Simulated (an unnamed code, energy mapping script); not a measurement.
# YCo5: energy mapping under PBE

Aim: the exchange couplings of YCo5 from the energies of a few collinear orders, and the ordering temperature that they give.

Main program and level: unnamed code; PBE; plane waves, collinear spin, no spin–orbit coupling.

**1. The starting structure**

Symmetry: P6/mmm, No. 191, hexagonal system. The conventional cell has a = 4.942 Å, b = 4.942 Å, c = 3.976 Å, α = 90.00°, β = 90.00°, γ = 120.00°. Nearest to Y lie 18 Co at 2.85 to 3.17 Å. Co has 9 Co at 2.45 to 2.85 Å and 3 Y at 2.85 Å nearest. Nearest to Co lie 8 Co at 2.45 to 2.47 Å and 4 Y at 3.17 Å. Farther neighbours are not listed.

Coordinates:

```cif
data_structure
_symmetry_space_group_name_H-M 'P 1'
_symmetry_Int_Tables_number 1
_cell_length_a 4.9420
_cell_length_b 4.9420
_cell_length_c 3.9760
_cell_angle_alpha 90.000
_cell_angle_beta 90.000
_cell_angle_gamma 120.000
_cell_volume 84.10
loop_
_atom_site_label
_atom_site_type_symbol
_atom_site_fract_x
_atom_site_fract_y
_atom_site_fract_z
_atom_site_occupancy
Y1 Y 0.00000 0.00000 0.00000 1
Co2 Co 0.33333 0.66667 0.00000 1
Co3 Co 0.66667 0.33333 0.00000 1
Co4 Co 0.50000 0.00000 0.50000 1
Co5 Co 0.50000 0.50000 0.50000 1
Co6 Co 0.00000 0.50000 0.50000 1
```

A plain semilocal functional is the cheapest rung. It tends to spread open shells too far.

**2. Probe run**

One run in the crystal's own cell, under PBE with U = 3.15 eV on Co d, ortho-atomic projectors, shows which elements keep a moment. Transition or f elements with 0.3 μB or more enter the spin model; moments induced on other atoms do not.

The input, input.yaml:

```yaml
crystal:
  lattice:
    - [4.942, 0.0, 0.0]
    - [-2.471, 4.279897546, 0.0]
    - [0.0, 0.0, 3.976]
  atoms:
    - { symbol: "Y", position: [0.0, 0.0, 0.0] }
    - { symbol: Co, position: [0.333333333, 0.666666667, 0.0], spin: 2.0 }
    - { symbol: Co, position: [0.666666667, 0.333333333, 0.0], spin: 2.0 }
    - { symbol: Co, position: [0.5, 0.0, 0.5], spin: 2.0 }
    - { symbol: Co, position: [0.5, 0.5, 0.5], spin: 2.0 }
    - { symbol: Co, position: [0.0, 0.5, 0.5], spin: 2.0 }
magnetization:
  spin_polarized: true
kpoints:
  mp_grid: { grid: [7, 7, 8] }
hamiltonian:
  xc: pbe
  hubbard:
    sites: [{ species: Co, l: d, u_eff: 3.15 }]
    projectors: ortho-atomic
scf:
  occupations: { method: fermi_dirac, width: 0.1 }
output:
  eigenvalues: true
```

Command:

```bash
> dft run input.yaml --threads 4 --pin off --max-ram 14336MiB --backend cpu --events-out ev --progress --plain --runs-dir out
```

Numbers of over 12 decimals in the logs are rounded to 6 here.

The log of the run:

```text
Engine: dft, aarch64-unknown-linux-gnu
Pseudopotentials: kind: paw
Pseudopotential: Y, paw, valence charge 11, recommended cutoff 420 eV (normal), Y.paw
Pseudopotential: Co, paw, valence charge 17, recommended cutoff 420 eV (normal), Co.paw
Functional definition: PBE
  parameter kappa = 0.804
  parameter beta = 0.066725
  exchange = pbe_x(kappa = kappa, mu = beta*pi^2/3)
  correlation = pbe_c(beta = beta)
Crystal: 6 atoms, lattice volume = 84.097 Å³
Basis set: ecut = 420 eV, 1675 PW (Γ)
Bands: 64, of which v1, the nominal top of the filled ones, is band 48 counted from 1 (47 counted from 0)
Symmetry: 24 space group operations
Space group: P6/mmm (ITA 191), of the structure as read, at distance tolerance 4.4e-5 Å
Magnetic group: BNS 191.233 (UNI 1463), of the structure as read, at distance tolerance 4.4e-5 Å
k-points: 40 of 392
Non-local potential: Y, projectors of the file, l = 0: 3, l = 1: 2, l = 2: 2, l = 3: 1
Non-local potential: Co, projectors of the file, l = 0: 3, l = 1: 2, l = 2: 3, l = 3: 1
PAW form: soft (Blöchl's): semilocal exchange-correlation on the pseudo side does not see the compensation charge
PAW one-centre angular grid: Y, 590 points (default); XC on 64 Gauss nodes
PAW one-centre angular grid: Co, 590 points (default); XC on 64 Gauss nodes
Initial density: superposition of atomic densities (chi_scale 0.1, normalization cell, long waves kept (reshape's long-wave potential 0.00 eV rms))
Starting moments: Σ|m| = 10 μB on 5 of 6 sites
Initial wavefunctions: pseudopotential atomic-orbital guess
Functional: x = pbe(κ = 0.804, μ = 0.219515), c = pbe(β = 0.066725)
SCF iter   1: F=—  HF=-29468.525606 eV  |F-HF|=—  |Δ(HF+E_count)|=         —  Δρ=6.42e-2 (↑1.89e-2 ↓6.42e-2)  dr2=3.16e0  dr2_m=7.44e-1  M=8.607 μB ∫|m|=9.666 μB  β_m=0.30  ethr=3.10e-3  ⟨swp⟩=5.6  Hψ=15539  notcnv=0  defer=64
preconditioner: auto → Kerker (q_TF=auto, 2.789 Å⁻¹)  [metal: Δε(μ)=0.002 eV  Ē_g=9.314 eV  σ=0.100 eV  W_gap=0.01  n_scr=26 (ndim 8)  ℏωp=29.8 eV  f_vac=0.000  D(μ)=9.08/eV (n_scr^D=136)]
spin=Collinear: Kerker preconditioning applied to the charge; magnetization (m = ρ↑ − ρ↓) channel mixes plain (no charge-response kernel on spin).
SCF iter   2: F=—  HF=-29468.970502 eV  |F-HF|=—  |Δ(HF+E_count)|=   4.45e-1  Δρ=6.37e-2 (↑2.15e-2 ↓6.37e-2)  dr2=4.37e0  dr2_m=6.15e-1  M=8.174 μB ∫|m|=9.471 μB  β_m=0.30  ethr=3.10e-3  ⟨swp⟩=2.4  Hψ=7646  notcnv=0  defer=264
SCF iter   3: F=—  HF=-29469.197741 eV  |F-HF|=—  |Δ(HF+E_count)|=   2.27e-1  Δρ=3.85e-2 (↑1.30e-2 ↓3.85e-2)  dr2=1.72e0  dr2_m=3.27e-1  M=8.001 μB ∫|m|=9.517 μB  β_m=0.30  ethr=3.10e-3  ⟨swp⟩=2.0  Hψ=5582  notcnv=0  defer=264
[...]
spin=Collinear: Kerker preconditioning applied to the charge; magnetization (m = ρ↑ − ρ↓) channel mixes plain (no charge-response kernel on spin).
[...]
an SCF along what the orbitals of the run's state read of its open shells (or to have them read: on a GPU, or by another smearing), with 20 of the crystal's symmetry operations given up (116 k-points in place of 40), reached no lower state that the run goes on to. This is no proof of a minimum
Symmetry: 12 space group operations
k-points: 52 of 392
[...]
spin=Collinear: Kerker preconditioning applied to the charge; magnetization (m = ρ↑ − ρ↓) channel mixes plain (no charge-response kernel on spin).
[...]
an SCF from an earlier converged SCF that another search, or another magnetic order, replaced, along what its orbitals showed of its open shells (or to have them read), with 12 of the crystal's symmetry operations given up (52 k-points in place of 40), reached no lower state that the run goes on to. This is no proof of a minimum
SCF converged after 2 iterations
Stability not told: the lowest value that the SCF's own minimisation read on its close, 9.0e-2 (residual 1.6e-4), is positive but too near zero to vouch for directions that it does not look along: no lower mode is shown, and none is ruled out
Magnetization: 8.0555 μB (52.0278 up, 43.9722 down)
Absolute magnetization: 9.7497 μB (∫|ρ↑−ρ↓|, with the PAW one-centre terms)
Spin contamination: 0.5583 ħ² per cell (⟨S²⟩ above its minimum at these occupations)
Per-site moments (μB) at R_I (Å): [(-0.201223, 1.176972), (1.730633, 1.009355), (1.730633, 1.009355), (1.787906, 1.009355), (1.787906, 1.009355), (1.784727, 1.009355)]
Free energy (F): -29470.265250 eV
Harris-Foulkes:  -29470.265250 eV  (|F-HF|=9.24e-10)
Internal energy: -29470.184192 eV  (E = F + TS)
E sigma→0 (E₀):  -29470.224721 eV
Entropy (-TS):   -0.081058 eV (-13.510 meV/atom)
Fermi energy:    15.824559 eV
--- Per-component energies (eV) ---
  E_band       = -1539.504956
  E_kinetic    = 2576.512568
  E_local      = -17881.790470  (includes V_loc(G=0)·N_el)
  E_nonlocal   = 2342.092696
  E_hartree    = 7607.796096
  E_xc         = -967.050070
  E_vxc        = -1223.008391  (∫ρ·V_xc dr)
  E_hubbard    = 7.599589  (on-site DFT+U / exact-exchange correction)
  E_vhub       = -46.444110  (the Hubbard potential's part of the band-sum identity)
  E_paw        = -10416.726618  (= ΣΔE_a)
  E_vpaw       = -2522.461582  (= ΣTr[D̂ρ^β])
  E_aug_tail   = 0.000471  (compensation charges beyond the density's cutoff)
  E_ewald      = -12738.618455
  E_smearing   = -0.081058  (= −TS)
  E_closure    = 0.000000  (closes the sum)
  Σ components = -29470.265250   (vs F -29470.265250, Δ=0.00e0)
--- Band table (eV; the first three rows and the last of 160) ---
  k-point 0 ↑: bands = [... 44 lower, 13.0970, 13.1776, 13.4196, 14.0827, 14.2293, 14.2819, 16.3929, 16.4132, ... 12 higher]
  k-point 1 ↑: bands = [... 44 lower, 13.1077, 13.2401, 13.4594, 14.0612, 14.0821, 14.1060, 15.9554, 16.3239, ... 12 higher]
  k-point 2 ↑: bands = [... 44 lower, 13.1502, 13.4650, 13.6356, 13.6653, 13.6768, 14.0812, 14.4113, 16.1135, ... 12 higher]
  k-point 79 ↓: bands = [... 44 lower, 16.2320, 16.6152, 16.7740, 16.7772, 16.9417, 16.9970, 17.0311, 17.5612, ... 12 higher]
Occupation matrices written to <dir>
```

The job ended after 6.9 min (4 threads of Arm Neoverse V1, shared host; peak memory 4.1 GiB).

Reading the cycles: dr2 is the Hartree energy of the density residual (eV), the measure of convergence; HF is the Harris–Foulkes estimate of the energy, which meets the free energy F at convergence.

Spin moment in the sphere by atom:

```csv
atom,spin moment in the sphere (μB)
Y1,-0.20
Co2,1.73
Co3,1.73
Co4,1.79
Co5,1.79
Co6,1.78
```

The run ends ferromagnetic; Co carries the moments.

**3. Run 1 (parallel; cell A, 6 atoms)**

Each cell gets its own parallel run on the same mesh, so that most of the mesh error cancels in the differences.

This run holds the same structure in another cell (a 4.942 → 3.976 Å, c 3.976 → 4.942 Å, α 90.0 → 120.0°, γ 120.0 → 90.0°).

The input, input.yaml:

```yaml
crystal:
  lattice:
    - [0.0, 0.0, 3.976]
    - [4.942, 0.0, 0.0]
    - [-2.471, 4.279897546, 0.0]
  atoms:
    - { symbol: "Y", position: [0.0, 0.0, 0.0] }
    - { symbol: Co, position: [0.0, 0.333333333, 0.666666667], spin: 2.0 }
    - { symbol: Co, position: [0.0, 0.666666667, 0.333333333], spin: 2.0 }
    - { symbol: Co, position: [0.5, 0.5, 0.0], spin: 2.0 }
    - { symbol: Co, position: [0.5, 0.5, 0.5], spin: 2.0 }
    - { symbol: Co, position: [0.5, 0.0, 0.5], spin: 2.0 }
magnetization:
  spin_polarized: true
kpoints:
  mp_grid: { grid: [8, 7, 7] }
hamiltonian:
  xc: pbe
scf:
  occupations: { method: fermi_dirac, width: 0.1 }
output:
  eigenvalues: true
  write_density: true
  write_potential: true
  elf: true
  volumetric_format: npy
```

The log of the run:

```text
[...]
Crystal: 6 atoms, lattice volume = 84.097 Å³
Basis set: ecut = 420 eV, 1675 PW (Γ)
Bands: 64, of which v1, the nominal top of the filled ones, is band 48 counted from 1 (47 counted from 0)
Symmetry: 24 space group operations
[...]
k-points: 40 of 392
[...]
Starting moments: Σ|m| = 10 μB on 5 of 6 sites
[...]
SCF iter   1: F=—  HF=-29481.700414 eV  |F-HF|=—  |Δ(HF+E_count)|=         —  Δρ=8.57e-2 (↑7.95e-2 ↓8.57e-2)  dr2=1.44e1  dr2_m=1.44e-1  M=8.480 μB ∫|m|=9.351 μB  β_m=0.30  ethr=3.10e-3  ⟨swp⟩=5.6  Hψ=15597  notcnv=0  defer=59
[...]
SCF iter  17: F=-29480.216133 eV  HF=-29480.216133 eV  |F-HF|=3.30e-8  |Δ(HF+E_count)|=   1.14e-9  Δρ=5.89e-6 (↑1.10e-6 ↓5.89e-6)  dr2=3.67e-8  dr2_m=4.50e-9  M=7.216 μB ∫|m|=8.728 μB  ethr=1.36e-11  ⟨swp⟩=6.3  Hψ=13631  notcnv=0
SCF 1 converged in 17 iterations: F = -29480.216133 eV  dr2 = 3.67e-8
[...]
SCF converged after 17 iterations
Magnetization: 7.2156 μB (51.6078 up, 44.3922 down)
Absolute magnetization: 8.7283 μB (∫|ρ↑−ρ↓|, with the PAW one-centre terms)
[...]
Per-site moments (μB) at R_I (Å): [(-0.176829, 1.176972), (1.571090, 1.009355), (1.571090, 1.009355), (1.600783, 1.009355), (1.600783, 1.009355), (1.600783, 1.009355)]
Free energy (F): -29480.216133 eV
[...]
Internal energy: -29479.916010 eV  (E = F + TS)
E sigma→0 (E₀):  -29480.066071 eV
Entropy (-TS):   -0.300123 eV (-50.021 meV/atom)
Fermi energy:    15.642229 eV
[...]
--- Band table (eV; the first three rows and the last of 80) ---
  k-point 0 ↑: bands = [... 44 lower, 14.0369, 14.3108, 14.3108, 15.1559, 15.1559, 15.1629, 16.5730, 16.8164, ... 12 higher]
  k-point 1 ↑: bands = [... 44 lower, 14.0237, 14.2843, 14.2916, 14.8716, 14.9628, 15.1564, 15.4953, 16.7568, ... 12 higher]
  k-point 2 ↑: bands = [... 44 lower, 13.9878, 14.2242, 14.2264, 14.3433, 14.5012, 14.6769, 15.1576, 16.2147, ... 12 higher]
  k-point 39 ↓: bands = [... 44 lower, 15.7060, 15.7121, 15.8489, 15.9477, 16.1146, 16.3782, 16.5155, 16.7676, ... 12 higher]
```

Run time: 17 s. Hardware: 4 threads; peak memory 0.66 GiB.

Spin moment in the sphere by atom:

```csv
atom,spin moment in the sphere (μB)
Y1,-0.18
Co2,1.57
Co3,1.57
Co4,1.60
Co5,1.60
Co6,1.60
```

The run ends ferromagnetic.

Spin density in the bc plane at fractional x = 0.000, with atoms of Y and Co within 0.2 Å of it.

Ten even steps from '_' (0.0 e/Å³) to '@' (4.7 e/Å³), each cell a mean:
```
____________________________
____________________________
__________..________________
________--++..______________
______::@@%%..______________
______..==..________________
____________________________
__________________....______
________________..%%++..____
________________==@@--______
________________..::________
____________________________
____________________________
____________________________
```
Columns run along b (4.9 Å), rows up along c (4.9 Å). Atoms in or near the plane, at fractional coordinates: Y at (0.00, 0.00), Co at (0.33, 0.67), Co at (0.67, 0.33).

ELF in the bc plane at fractional x = 0.000, with atoms of Y and Co within 0.2 Å of it. It is the smooth field of the valence electrons, not physical close to the nuclei.

Ten even steps from '_' (0.13) to '@' (0.96), each cell a mean:
```
**%%==__............__**%%**
%%==__________________**%%%%
--______..----..______--****
______::**@@++..____________
......++@@@@==__....______..
::__..++%%==....::..______..
::____::::__......__....__..
::..______..::....==++--__..
::..____..::..__==@@@@--__..
__________..__::%%@@**..__..
::----..______::++++::______
##%%##--________....______==
##%%%%--__....____..____==%%
--####::__::::::::..__--%%**
```
Columns run along b (4.9 Å), rows up along c (4.9 Å). Atoms in or near the plane, at fractional coordinates: Y at (0.00, 0.00), Co at (0.33, 0.67), Co at (0.67, 0.33).

**4. Uncompensated ++−−− start in cell A (6 atoms)**

Reversing part of the moments probes the couplings between the two sets.

input.yaml, the sections that differ from step 3:

```yaml
crystal:
  lattice:
    - [0.0, 0.0, 3.976]
    - [4.942, 0.0, 0.0]
    - [-2.471, 4.279897546, 0.0]
  atoms:
    - { symbol: "Y", position: [0.0, 0.0, 0.0] }
    - { symbol: Co, position: [0.0, 0.333333333, 0.666666667], spin: 2.0 }
    - { symbol: Co, position: [0.0, 0.666666667, 0.333333333], spin: 2.0 }
    - { symbol: Co, position: [0.5, 0.5, 0.0], spin: -2.0 }
    - { symbol: Co, position: [0.5, 0.5, 0.5], spin: -2.0 }
    - { symbol: Co, position: [0.5, 0.0, 0.5], spin: -2.0 }
# magnetization, kpoints, hamiltonian, scf, output: as in step 3
```

The log of the run:

```text
[...]
Crystal: 6 atoms, lattice volume = 84.097 Å³
Basis set: ecut = 420 eV, 1675 PW (Γ)
Bands: 64, of which v1, the nominal top of the filled ones, is band 48 counted from 1 (47 counted from 0)
Symmetry: 24 space group operations
[...]
k-points: 40 of 392
[...]
Starting moments: Σ|m| = 10 μB on 5 of 6 sites
[...]
SCF iter   1: F=—  HF=-29481.433739 eV  |F-HF|=—  |Δ(HF+E_count)|=         —  Δρ=1.23e-1 (↑1.02e-1 ↓1.23e-1)  dr2=1.52e1  dr2_m=4.36e0  M=-1.263 μB ∫|m|=6.307 μB  β_m=0.30  ethr=3.10e-3  ⟨swp⟩=5.2  Hψ=15638  notcnv=0  defer=133
[...]
SCF iter  19: F=-29480.216133 eV  HF=-29480.216133 eV  |F-HF|=6.18e-11  |Δ(HF+E_count)|=   3.61e-9  Δρ=2.85e-7 (↑2.85e-7 ↓1.98e-7)  dr2=8.99e-11  dr2_m=5.85e-12  M=-7.216 μB ∫|m|=8.728 μB  ethr=3.96e-11  ⟨swp⟩=6.8  Hψ=14074  notcnv=0
SCF 1 converged in 19 iterations: F = -29480.216133 eV  dr2 = 8.99e-11
[...]
SCF converged after 19 iterations
Magnetization: -7.2156 μB (44.3922 up, 51.6078 down)
Absolute magnetization: 8.7283 μB (∫|ρ↑−ρ↓|, with the PAW one-centre terms)
[...]
Per-site moments (μB) at R_I (Å): [(0.176828, 1.176972), (-1.571114, 1.009355), (-1.571114, 1.009355), (-1.600768, 1.009355), (-1.600768, 1.009355), (-1.600768, 1.009355)]
Free energy (F): -29480.216133 eV
[...]
Internal energy: -29479.916010 eV  (E = F + TS)
E sigma→0 (E₀):  -29480.066072 eV
Entropy (-TS):   -0.300123 eV (-50.020 meV/atom)
Fermi energy:    15.642233 eV
[...]
--- Band table (eV; the first three rows and the last of 80) ---
  k-point 0 ↑: bands = [... 44 lower, 15.8369, 15.8369, 15.8821, 16.8646, 16.8646, 16.8864, 16.9778, 17.4763, ... 12 higher]
  k-point 1 ↑: bands = [... 44 lower, 15.7995, 15.8049, 15.8658, 16.1280, 16.5950, 16.7515, 16.8642, 17.3775, ... 12 higher]
  k-point 2 ↑: bands = [... 44 lower, 15.6556, 15.7048, 15.7871, 15.8165, 16.1378, 16.2522, 16.7316, 16.8637, ... 12 higher]
  k-point 39 ↓: bands = [... 44 lower, 14.1387, 14.1427, 14.2515, 14.2701, 14.3533, 14.7322, 14.9413, 15.3724, ... 12 higher]
```

The job ended after 19 s (4 threads; peak memory 0.68 GiB).

Spin moment in the sphere by atom:

```csv
atom,spin moment in the sphere (μB)
Y1,0.18
Co2,-1.57
Co3,-1.57
Co4,-1.60
Co5,-1.60
Co6,-1.60
```

The run ends ferromagnetic, not as typed: a moment turned or collapsed in the SCF or in the program's search for a lower state.

Spin density in the bc plane at fractional x = 0.000, with atoms of Y and Co within 0.2 Å of it.

Values in e/Å³, 14 rows by 14 columns, each cell a mean:
```
 0.0  0.0  0.0  0.0  0.0  0.0  0.0  0.0  0.0  0.0  0.0  0.0  0.0  0.0
 0.0  0.0  0.0  0.0  0.0 -0.1 -0.1  0.0  0.0  0.0  0.0  0.0  0.0  0.0
 0.0  0.0  0.0 -0.1 -0.2 -0.5 -0.4 -0.1  0.0  0.0  0.0  0.0  0.0  0.0
 0.0  0.0  0.0 -0.3 -1.5 -2.7 -0.9 -0.2  0.0  0.0  0.0  0.0  0.0  0.0
 0.0  0.0 -0.1 -0.9 -4.7 -3.7 -0.7 -0.1  0.0  0.0  0.0  0.0  0.0  0.0
 0.0  0.0 -0.2 -0.9 -2.0 -0.8 -0.1  0.0  0.0  0.0  0.0  0.0  0.0  0.0
 0.0  0.0 -0.1 -0.3 -0.3 -0.1  0.0  0.0  0.0 -0.1 -0.2 -0.1  0.0  0.0
 0.0  0.0  0.0 -0.1  0.0  0.0  0.0  0.0 -0.1 -0.7 -0.9 -0.4 -0.1  0.0
 0.0  0.0  0.0  0.0  0.0  0.0  0.0 -0.1 -0.8 -3.7 -2.7 -0.5 -0.1  0.0
 0.0  0.0  0.0  0.0  0.0  0.0  0.0 -0.3 -2.0 -4.7 -1.5 -0.2  0.0  0.0
 0.0  0.0  0.0  0.0  0.0  0.0 -0.1 -0.3 -0.9 -0.9 -0.3 -0.1  0.0  0.0
 0.0  0.0  0.0  0.0  0.0  0.0  0.0 -0.1 -0.2 -0.1  0.0  0.0  0.0  0.0
 0.0  0.0  0.0  0.0  0.0  0.0  0.0  0.0  0.0  0.0  0.0  0.0  0.0  0.0
 0.0  0.0  0.0  0.0  0.0  0.0  0.0  0.0  0.0  0.0  0.0  0.0  0.0  0.0
```
Columns run along b (4.9 Å), rows up along c (4.9 Å). Atoms in or near the plane, at fractional coordinates: Y at (0.00, 0.00), Co at (0.33, 0.67), Co at (0.67, 0.33).

ELF in the bc plane at fractional x = 0.000, with atoms of Y and Co within 0.2 Å of it. It is the smooth field of the valence electrons, not physical close to the nuclei.

Ten even steps from '0' (0.13) to '9' (0.96), each cell a mean:
```
68401111110686
84000000000688
30001331000366
00026951000000
11159940110001
20158411210001
20022011101101
21000121145301
21001210499301
00000102896101
23310002552000
78730000110004
78830110010048
37720222210386
```
Columns run along b (4.9 Å), rows up along c (4.9 Å). Atoms in or near the plane, at fractional coordinates: Y at (0.00, 0.00), Co at (0.33, 0.67), Co at (0.67, 0.33).

**5. Order 3: uncompensated +−++−, cell A of 6 atoms**

Reversing part of the moments probes the couplings between the two sets.

input.yaml, the sections that differ from step 4:

```yaml
crystal:
  lattice:
    - [0.0, 0.0, 3.976]
    - [4.942, 0.0, 0.0]
    - [-2.471, 4.279897546, 0.0]
  atoms:
    - { symbol: "Y", position: [0.0, 0.0, 0.0] }
    - { symbol: Co, position: [0.0, 0.333333333, 0.666666667], spin: 2.0 }
    - { symbol: Co, position: [0.0, 0.666666667, 0.333333333], spin: -2.0 }
    - { symbol: Co, position: [0.5, 0.5, 0.0], spin: 2.0 }
    - { symbol: Co, position: [0.5, 0.5, 0.5], spin: 2.0 }
    - { symbol: Co, position: [0.5, 0.0, 0.5], spin: -2.0 }
output:
  eigenvalues: true
# magnetization, kpoints, hamiltonian, scf: as in step 4
```

The log of the run:

```text
[...]
Crystal: 6 atoms, lattice volume = 84.097 Å³
Basis set: ecut = 420 eV, 1675 PW (Γ)
Bands: 64, of which v1, the nominal top of the filled ones, is band 48 counted from 1 (47 counted from 0)
Symmetry: 4 space group operations
[...]
k-points: 80 of 392 (time reversal used)
[...]
Starting moments: Σ|m| = 10 μB on 5 of 6 sites
[...]
k-point 0 ↑: bands = [... 44 lower, 14.0369, 14.3107, 14.3107, 15.1558, 15.1558, 15.1628, 16.5730, 16.8164, ... 12 higher]
  k-point 1 ↑: bands = [... 44 lower, 14.0237, 14.2843, 14.2916, 14.8716, 14.9627, 15.1563, 15.4953, 16.7568, ... 12 higher]
  k-point 2 ↑: bands = [... 44 lower, 13.9878, 14.2241, 14.2264, 14.3432, 14.5011, 14.6768, 15.1576, 16.2147, ... 12 higher]
  k-point 79 ↓: bands = [... 44 lower, 15.7079, 15.7225, 15.7943, 16.0302, 16.1951, 16.2029, 16.6641, 16.7134, ... 12 higher]
[key lines of the parts left out:]
SCF converged after 20 iterations
Magnetization: 7.2155 μB (51.6078 up, 44.3922 down)
Free energy (F): -29480.216133 eV
Fermi energy:    15.642197 eV
```

The job ended after 63 s (4 threads; peak memory 0.87 GiB).

The run ends ferromagnetic, not as typed: a moment turned or collapsed in the SCF or in the program's search for a lower state.

[end of part 1 of 2]

[Logs and program files are shortened in this print: banners, set-up blocks, solver, clock and traceback lines can be left out without a mark of their own.]

[Logs are printed without paths, hosts, clocks, repeated set-up lines and the standing remarks that a program may print on its own settings, such as how far it seeks lower states.]

[Hosts, paths, dates, database ids (printed as entryN), source tags and the programs' standing remarks are cut or masked in the printed files.]

[Where a cell is said to come from a database of computed structures, the database is the Materials Project.]
